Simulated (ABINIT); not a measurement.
Related calculations, starting from AlN (F-43m).

```
Al N
1.0
     0.00000    2.18399    2.18399
     2.18399    0.00000    2.18399
     2.18399    2.18399    0.00000
Al N
1 1
Cartesian
  0.0000 0.0000 0.0000
  3.2760 3.2760 3.2760
```

The cell and positions are those that the Materials Project relaxed with its own functionals (PBE, PBE+U or r2SCAN), kept fixed. This is not the form that AlN usually takes at ambient conditions.

Binding of the lowest exciton below the direct gap on several meshes. The term is the screened Coulomb energy of one cell of the mesh. Program: ABINIT 10.8.3.

| run | mesh cell's Coulomb term (eV) | binding (eV) |
| --- | --- | --- |
| 12×12×12 | 0.2727 | 0.295 |
| 10×10×10 | 0.3272 | 0.349 |
| 6×6×6 | 0.5454 | 0.564 |

Q: Fit the values against the mesh cell's Coulomb term by a straight line and predict the withheld run, 8×8×8 (mesh cell's Coulomb term = 0.409). How good is the prediction?

Least squares: the means are x = 0.3818 and y = 0.403 eV; Σ(x − x̄)(y − ȳ) = 0.04121 and Σ(x − x̄)² = 0.04164, so the slope is 0.9895.

binding: 0.025 +0.9895 x eV, with an r.m.s. residual of 0.000 eV. It predicts 0.430 eV; the run gave 0.430 eV, a miss of +0.000 eV, 0 % of the range of the series. The prediction is good.

The binding follows the mesh's own term while the mesh is too coarse to resolve the exciton, and levels off only beyond that, so no converged binding can be read from this line.

Limits: not at the basis limit.

Measured cost of this study's runs, whether or not they are used above (ABINIT, PBE, AlN, 2 atoms, cutoff 36 Ha), all on 4 MPI ranks of Arm Neoverse V2, shared host:

| run | k-mesh | bands | empty bands | screening cutoff | wall time |
| --- | --- | --- | --- | --- | --- |
| SCF | 8×8×8 | – | – | – | 3.5 s |
| states at fixed density | 6×6×6 | 59 | – | – | 10 s |
| BSE | 6×6×6 | 5 | 1 | 3 Ha | 4.4 s |
| states at fixed density | 8×8×8 | 16 | – | – | 3 s |
| BSE | 8×8×8 | 5 | 1 | 3 Ha | 23 s |
| states at fixed density | 10×10×10 | 16 | – | – | 3.9 s |
| BSE | 10×10×10 | 5 | 1 | 3 Ha | 2 min |
| states at fixed density | 12×12×12 | 16 | – | – | 4.7 s |
| BSE | 12×12×12 | 5 | 1 | 3 Ha | 8.6 min |

Each time is that of one step. Some steps read the files of earlier runs, which need not all be listed here.

[Paths, hosts, dates, memory and timing lines, banners, echoed tables and standing remarks are left out of the program output.]

[Logs are printed without paths, hosts, clocks, repeated set-up lines and the standing remarks that a program may print on its own settings, such as how far it seeks lower states.]

[Runs of the session that timed out or met a known fault of the program may be left out.]

[Hosts, paths, dates, database ids (printed as entryN), source tags and the programs' standing remarks are cut or masked in the printed files.]

[G0W0 gaps are taken among the corrected bands and points alone; a level outside them can change the order at an edge.]

[Where the unnamed code stands beside ABINIT at settings called matched, ABINIT's density can come from a denser mesh and the files from another edition; pairs whose starting gaps differed by over 0.03 eV were left out, so agreement reads better than it is.]
